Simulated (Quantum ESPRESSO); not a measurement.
# GaP (F-43m): phonons against volume, part 2 of 9

Aim: how the vibrations of GaP shift with volume, and the expansion that follows.

Measurements to reproduce:
- volume expansion coefficient 15.9 1e-6/K, heat capacity C_P per formula unit 44.2 J/mol/K and bulk modulus 88.7 GPa near room temperature (given in “High-Throughput Prediction of Finite-Temperature Properties using the Quasi-Harmonic Approximation”, 2016, arXiv:1603.06924)

Quantum ESPRESSO 7.5; DFT PBE+D3(BJ), scalar-relativistic, plane waves, GBRV ultrasoft pseudopotentials.

So far, gap on the k-mesh (eV): step 2 (a first coarse run) 1.66.

**3. Relaxation**

Phonons are second derivatives about a minimum, so cell and atoms are relaxed first, inside the symmetry of the start.

The input, relax.in:

```
 &control
    calculation='vc-relax',
    prefix='x',
    outdir='./tmp',
    pseudo_dir='./pseudo',
    tprnfor=.true.,
    tstress=.true.,
    forc_conv_thr=2.0d-05,
    etot_conv_thr=1.0d-07,
    nstep=40,
 /
 &system
    ibrav=0,
    nat=2,
    ntyp=2,
    ecutwfc=45.0,
    ecutrho=270.0,
    occupations='fixed',
    nbnd=14,
    vdw_corr='grimme-d3',
    dftd3_version=4,
    dftd3_threebody=.false.,
 /
 &electrons
    conv_thr=1.0d-11,
    mixing_beta=0.7,
    electron_maxstep=100,
 /
 &ions
 /
 &cell
    press_conv_thr=0.1,
 /
ATOMIC_SPECIES
 Ga     69.7230  Ga.upf
 P      30.9738  P.upf
CELL_PARAMETERS angstrom
     0.000000000    2.725250000    2.725250000
     2.725250000    0.000000000    2.725250000
     2.725250000    2.725250000    0.000000000
ATOMIC_POSITIONS crystal
 Ga     0.000000000   0.000000000   0.000000000
 P      0.250000000   0.250000000   0.250000000
K_POINTS automatic
 8 8 8 0 0 0
```

Started as:

```sh
> OMP_NUM_THREADS=1 mpirun -n 8 pw.x -nk 8 -in relax.in > relax.out
```

Output:

```text
[banner, memory and clock lines left out]
Program PWSCF v.7.5

     Message from routine setup:
     using ibrav=0 with symmetry is DISCOURAGED, use correct ibrav instead

     G-vector sticks info

     bravais-lattice index     =            0
     lattice parameter (alat)  =       7.2832  a.u.
     unit-cell volume          =     273.1780 (a.u.)^3
     number of atoms/cell      =            2
     number of atomic types    =            2
     number of electrons       =        24.00
     number of Kohn-Sham states=           14
     kinetic-energy cutoff     =      45.0000  Ry
     charge density cutoff     =     270.0000  Ry
     scf convergence threshold =      1.0E-11
     mixing beta               =       0.7000
     number of iterations used =            8  plain     mixing
     energy convergence thresh.=      1.0E-07
     force convergence thresh. =      2.0E-05
     press convergence thresh. =      1.0E-01
     Exchange-correlation=  SLA  PW   PBX  PBC
                           (   1   4   3   4   0   0   0)
     nstep                     =           40

     celldm(1)=   7.283166  celldm(2)=   0.000000  celldm(3)=   0.000000
     celldm(4)=   0.000000  celldm(5)=   0.000000  celldm(6)=   0.000000

     crystal axes: (cart. coord. in units of alat)
               a(1) = (   0.000000   0.707107   0.707107 )
               a(2) = (   0.707107   0.000000   0.707107 )
               a(3) = (   0.707107   0.707107   0.000000 )

     reciprocal axes: (cart. coord. in units 2 pi/alat)
               b(1) = ( -0.707107  0.707107  0.707107 )
               b(2) = (  0.707107 -0.707107  0.707107 )
               b(3) = (  0.707107  0.707107 -0.707107 )

     PseudoPot. # 1 for Ga read from file:
     ./pseudo/Ga.upf
     Pseudo is Ultrasoft + core correction, Zval = 19.0
     Using radial grid of  871 points,  6 beta functions with:
                l(1) =   0
                l(2) =   0
                l(3) =   1
                l(4) =   1
                l(5) =   2
                l(6) =   2
     Q(r) pseudized with  8 coefficients,  rinner =    1.250   1.250   1.250
                                                       1.250   1.250

     PseudoPot. # 2 for P  read from file:
     ./pseudo/P.upf
     Pseudo is Ultrasoft + core correction, Zval =  5.0
     Using radial grid of  903 points,  6 beta functions with:
                l(1) =   0
                l(2) =   0
                l(3) =   1
                l(4) =   1
                l(5) =   2
                l(6) =   2
     Q(r) pseudized with  8 coefficients,  rinner =    1.300   1.300   1.300
                                                       1.300   1.300

     atomic species   valence    mass     pseudopotential
     Ga               19.00    69.72300     Ga( 1.00)
     P                 5.00    30.97380     P ( 1.00)

     24 Sym. Ops. (no inversion) found

   Cartesian axes

     site n.     atom                  positions (alat units)
         1        Ga     tau(   1) = (   0.0000000   0.0000000   0.0000000  )
         2        P      tau(   2) = (   0.3535534   0.3535534   0.3535534  )

     DFT-D3 Dispersion Correction (no 3-body):
       Reference C6 values for interpolation:

         atom   Coordination number   C6
         P          0.000           383.38
         P          0.995           361.25
         P          2.010           351.11
         P          2.986           303.38
         Ga         0.000           967.50
         Ga         0.960           843.30
         Ga         1.931           515.75
         Ga         2.923           344.63

       Values used:

         atom   Coordination number  R0_AB[au]  C6      C8
         Ga         4.320            3.740    344.63  38742.75
         P          4.257            3.309    303.38  16807.02

         Molecular C6 ( Ry / a.u.^6 ) =      1294.24

     number of k points=    29
                       cart. coord. in units 2pi/alat
        k(    1) = (   0.0000000   0.0000000   0.0000000), wk =   0.0039062
        k(    2) = (   0.0883883   0.0883883  -0.0883883), wk =   0.0312500
        k(    3) = (   0.1767767   0.1767767  -0.1767767), wk =   0.0312500
        k(    4) = (   0.2651650   0.2651650  -0.2651650), wk =   0.0312500
        k(    5) = (  -0.3535534  -0.3535534   0.3535534), wk =   0.0156250
        k(    6) = (   0.1767767   0.0000000   0.0000000), wk =   0.0234375
        k(    7) = (   0.2651650   0.0883883  -0.0883883), wk =   0.0937500
        k(    8) = (   0.3535534   0.1767767  -0.1767767), wk =   0.0937500
        k(    9) = (  -0.2651650  -0.4419417   0.4419417), wk =   0.0937500
        k(   10) = (  -0.1767767  -0.3535534   0.3535534), wk =   0.0937500
        k(   11) = (  -0.0883883  -0.2651650   0.2651650), wk =   0.0937500
        k(   12) = (   0.0000000  -0.1767767   0.1767767), wk =   0.0468750
        k(   13) = (   0.3535534   0.0000000   0.0000000), wk =   0.0234375
        k(   14) = (   0.4419417   0.0883883  -0.0883883), wk =   0.0937500
        k(   15) = (  -0.1767767  -0.5303301   0.5303301), wk =   0.0937500
        k(   16) = (  -0.0883883  -0.4419417   0.4419417), wk =   0.0937500
[...]
Dense  grid:    20395 G-vectors     FFT dimensions: (  40,  40,  40)

     Smooth grid:    11113 G-vectors     FFT dimensions: (  32,  32,  32)

     Initial potential from superposition of free atoms

     starting charge      22.9998, renormalised to      24.0000
     Starting wfcs are   16 randomized atomic wfcs

     per-process dynamical memory:    34.6 Mb

     Self-consistent Calculation

     iteration #  1     ecut=    45.00 Ry     beta= 0.70
     Davidson diagonalization with overlap
     ethr =  1.00E-02,  avg # of iterations =  3.1

     total energy              =    -426.32899350 Ry
     estimated scf accuracy    <       7.01244946 Ry

     iteration #  2     ecut=    45.00 Ry     beta= 0.70
     Davidson diagonalization with overlap
     ethr =  1.00E-02,  avg # of iterations =  3.1

     total energy              =    -430.23157705 Ry
     estimated scf accuracy    <       6.97925871 Ry

     iteration #  3     ecut=    45.00 Ry     beta= 0.70
     Davidson diagonalization with overlap
     ethr =  1.00E-02,  avg # of iterations =  2.2

     total energy              =    -430.98207765 Ry
     estimated scf accuracy    <       0.47722896 Ry

     iteration #  4     ecut=    45.00 Ry     beta= 0.70
     Davidson diagonalization with overlap
     ethr =  1.99E-03,  avg # of iterations =  1.9

     total energy              =    -430.94321809 Ry
     estimated scf accuracy    <       0.12984004 Ry

[...]
DFT-D3 Dispersion Correction (no 3-body):
       Reference C6 values for interpolation:

         atom   Coordination number   C6
         P          0.000           383.38
         P          0.995           361.25
         P          2.010           351.11
         P          2.986           303.38
         Ga         0.000           967.50
         Ga         0.960           843.30
         Ga         1.931           515.75
         Ga         2.923           344.63

       Values used:

         atom   Coordination number  R0_AB[au]  C6      C8
         Ga         4.335            3.740    344.63  38742.75
         P          4.270            3.309    303.38  16807.02

         Molecular C6 ( Ry / a.u.^6 ) =      1294.24

     number of k points=    29
                       cart. coord. in units 2pi/alat
[...]
k(   22) = (   0.3544664   0.1772332   0.0000000), wk =   0.0937500
        k(   23) = (  -0.2658498  -0.4430829   0.6203161), wk =   0.1875000
        k(   24) = (  -0.1772332  -0.3544664   0.5316995), wk =   0.0937500
        k(   25) = (  -0.1772332  -0.5316995   0.7089327), wk =   0.0937500
        k(   26) = (  -0.0886166  -0.4430829   0.6203161), wk =   0.1875000
        k(   27) = (  -0.0000000  -0.3544664   0.5316995), wk =   0.0937500
        k(   28) = (  -0.7089327   0.1772332   0.0000000), wk =   0.0468750
        k(   29) = (  -0.7089327   0.3544664   0.0000000), wk =   0.0234375

     Dense  grid:    20179 G-vectors     FFT dimensions: (  40,  40,  40)

     Smooth grid:    11017 G-vectors     FFT dimensions: (  32,  32,  32)

     Initial potential from superposition of free atoms

     starting charge      22.9998, renormalised to      24.0000
     Starting wfcs are   16 randomized atomic wfcs

     per-process dynamical memory:    38.1 Mb

     Self-consistent Calculation

[...]
c_bands:  1 eigenvalues not converged
[...]
total energy              =    -430.96869524 Ry
[...]
iteration # 13     ecut=    45.00 Ry     beta= 0.70
     Davidson diagonalization with overlap
     ethr =  1.34E-11,  avg # of iterations =  2.0

     total energy              =    -430.96869524 Ry
     estimated scf accuracy    <       0.00000002 Ry

     iteration # 14     ecut=    45.00 Ry     beta= 0.70
     Davidson diagonalization with overlap
     ethr =  1.34E-11,  avg # of iterations =  2.0

     total energy              =    -430.96869524 Ry
     estimated scf accuracy    <          9.4E-09 Ry

     iteration # 15     ecut=    45.00 Ry     beta= 0.70
     Davidson diagonalization with overlap
     ethr =  1.34E-11,  avg # of iterations =  1.0

     total energy              =    -430.96869524 Ry
     estimated scf accuracy    <       0.00000001 Ry

     iteration # 16     ecut=    45.00 Ry     beta= 0.70
     Davidson diagonalization with overlap
     ethr =  1.34E-11,  avg # of iterations =  2.0

     total energy              =    -430.96869523 Ry
     estimated scf accuracy    <          4.4E-09 Ry

     iteration # 17     ecut=    45.00 Ry     beta= 0.70
     Davidson diagonalization with overlap
     ethr =  1.34E-11,  avg # of iterations =  2.0

     total energy              =    -430.96869523 Ry
     estimated scf accuracy    <          7.7E-10 Ry

     iteration # 18     ecut=    45.00 Ry     beta= 0.70
     Davidson diagonalization with overlap
     ethr =  3.21E-12,  avg # of iterations =  2.1

     total energy              =    -430.96869523 Ry
     estimated scf accuracy    <          3.1E-11 Ry

     iteration # 19     ecut=    45.00 Ry     beta= 0.70
     Davidson diagonalization with overlap
     ethr =  1.28E-13,  avg # of iterations =  4.3

     total energy              =    -430.96869523 Ry
     estimated scf accuracy    <          7.4E-13 Ry

     iteration # 20     ecut=    45.00 Ry     beta= 0.70
     Davidson diagonalization with overlap
     ethr =  1.00E-13,  avg # of iterations =  1.0

     End of self-consistent calculation

          k = 0.0000 0.0000 0.0000 (  1411 PWs)   bands (ev):

[...]
k = 0.0886 0.0886-0.0886 (  1393 PWs)   bands (ev):

[...]
k = 0.1772 0.1772-0.1772 (  1378 PWs)   bands (ev):

[...]
k = 0.2658 0.2658-0.2658 (  1392 PWs)   bands (ev):

[...]
k = 0.1772 0.0000 0.0000 (  1395 PWs)   bands (ev):

[...]
k = 0.2658 0.0886-0.0886 (  1380 PWs)   bands (ev):

[...]
k = 0.3545 0.1772-0.1772 (  1382 PWs)   bands (ev):

[...]
k = 0.3545 0.0000 0.0000 (  1387 PWs)   bands (ev):

[...]
k = 0.4431 0.0886-0.0886 (  1385 PWs)   bands (ev):

[...]
k =-0.0000-0.3545 0.3545 (  1368 PWs)   bands (ev):

[...]
k = 0.5317-0.0000 0.0000 (  1371 PWs)   bands (ev):

[...]
k =-0.0886-0.6203 0.6203 (  1376 PWs)   bands (ev):

[...]
k =-0.0000-0.5317 0.5317 (  1392 PWs)   bands (ev):

[...]
k =-0.7089 0.0000 0.0000 (  1362 PWs)   bands (ev):

[...]
k = 0.3545 0.1772 0.0000 (  1371 PWs)   bands (ev):

   -86.2066 -86.2066 -86.2063  -6.7354  -6.6358  -6.6316  -6.5719  -6.5511
[...]
k =-0.2658-0.4431 0.6203 (  1385 PWs)   bands (ev):

   -86.2068 -86.2067 -86.2066  -6.7517  -6.6319  -6.6222  -6.5697  -6.5512
[...]
k =-0.1772-0.3545 0.5317 (  1382 PWs)   bands (ev):

   -86.2068 -86.2066 -86.2065  -6.7577  -6.6313  -6.6188  -6.5659  -6.5530
[...]
k =-0.1772-0.5317 0.7089 (  1377 PWs)   bands (ev):

   -86.2067 -86.2065 -86.2065  -6.7669  -6.6176  -6.6087  -6.5832  -6.5451
    -2.3845   1.9812   4.7359   5.3130  10.6575  11.3071

          k =-0.0886-0.4431 0.6203 (  1386 PWs)   bands (ev):

   -86.2068 -86.2067 -86.2065  -6.7676  -6.6219  -6.6052  -6.5775  -6.5495
    -1.8485   1.3704   4.0776   5.1265  11.0597  12.7222

          k =-0.0000-0.3545 0.5317 (  1375 PWs)   bands (ev):

   -86.2067 -86.2065 -86.2064  -6.7612  -6.6277  -6.6099  -6.5715  -6.5537
    -2.0355   1.5758   3.9237   5.4869  11.4575  13.3397

          k =-0.7089 0.1772 0.0000 (  1382 PWs)   bands (ev):

   -86.2066 -86.2066 -86.2066  -6.7787  -6.6086  -6.6008  -6.5863  -6.5434
    -1.6705   1.1325   4.6337   4.7067  10.5908  10.7732

          k =-0.7089 0.3545 0.0000 (  1384 PWs)   bands (ev):

   -86.2068 -86.2066 -86.2066  -6.7681  -6.6233  -6.6016  -6.5763  -6.5515
    -1.6221   1.2444   4.2185   4.3725  12.5312  12.7233

     highest occupied, lowest unoccupied level (ev):     7.8267    9.4602

!    total energy              =    -430.96869523 Ry
     estimated scf accuracy    <          6.5E-14 Ry

     The total energy is the sum of the following terms:
     one-electron contribution =    -395.65113806 Ry
     hartree contribution      =     206.34085565 Ry
     xc contribution           =     -54.51470790 Ry
     ewald contribution        =    -187.09678939 Ry
     DFT-D3 Dispersion         =      -0.04691554 Ry

     convergence has been achieved in  20 iterations

     Forces acting on atoms (cartesian axes, Ry/au):

     atom    1 type  1   force =     0.00000000    0.00000000   -0.00000000
     atom    2 type  2   force =     0.00000000   -0.00000000    0.00000000

     Total force =     0.000000     Total SCF correction =     0.000000

     Computing stress (Cartesian axis) and pressure

          total   stress  (Ry/bohr**3)                   (kbar)     P=       -0.14
  -0.00000095  -0.00000000   0.00000000           -0.14       -0.00        0.00
  -0.00000000  -0.00000095   0.00000000           -0.00       -0.14        0.00
  -0.00000000   0.00000000  -0.00000095           -0.00        0.00       -0.14

     XML data file, charge density, pseudopotentials, collected wavefunctions
```

Wall time 9.7 s (8 MPI ranks of Arm Neoverse V2, shared host).

Step by step:

```
step  energy less that of the first step (eV)  largest force (eV/Å)  volume (Å³)
   1                                   0.0000                0.0000        40.48
   2                                  -0.0004                0.0000        40.34
   3                                  -0.0006                0.0000        40.16
   4                                  -0.0006                0.0000        40.17
   5                                   0.0004                0.0000        40.17
```

```
conventional cell, symmetrised  before  after  change
                         a (Å)   5.451  5.436  -0.3 %
                         b (Å)   5.451  5.436  -0.3 %
                         c (Å)   5.451  5.436  -0.3 %
              volume (Å³/atom)   20.24  20.08  -0.8 %
```

The relaxed structure:

```xyz
2
Lattice="0.0000 2.7182 2.7182 2.7182 0.0000 2.7182 2.7182 2.7182 0.0000" Properties=species:S:1:pos:R:3 pbc="T T T"
Ga    0.0000    0.0000    0.0000
P     1.3591    1.3591    1.3591
```

Numbers from this step:

| Item | Value |
| --- | --- |
| volume per atom | 20.08 Å³ |
| pressure | -0.01400 GPa |
| gap on the k-mesh | 1.634 eV |

After the last step pw.x solved the final cell once more on a basis chosen for it, which moves the energy without moving the atoms.

[end of part 2 of 9]

[Logs are printed without paths, hosts, clocks, repeated set-up lines and the standing remarks that a program may print on its own settings, such as how far it seeks lower states.]

[Hosts, paths, dates, database ids (printed as entryN), source tags and the programs' standing remarks are cut or masked in the printed files.]

[A step with changed settings may run another functional than the one named; its input shows which.]

[Of the runs on displaced cells, only some may be shown.]
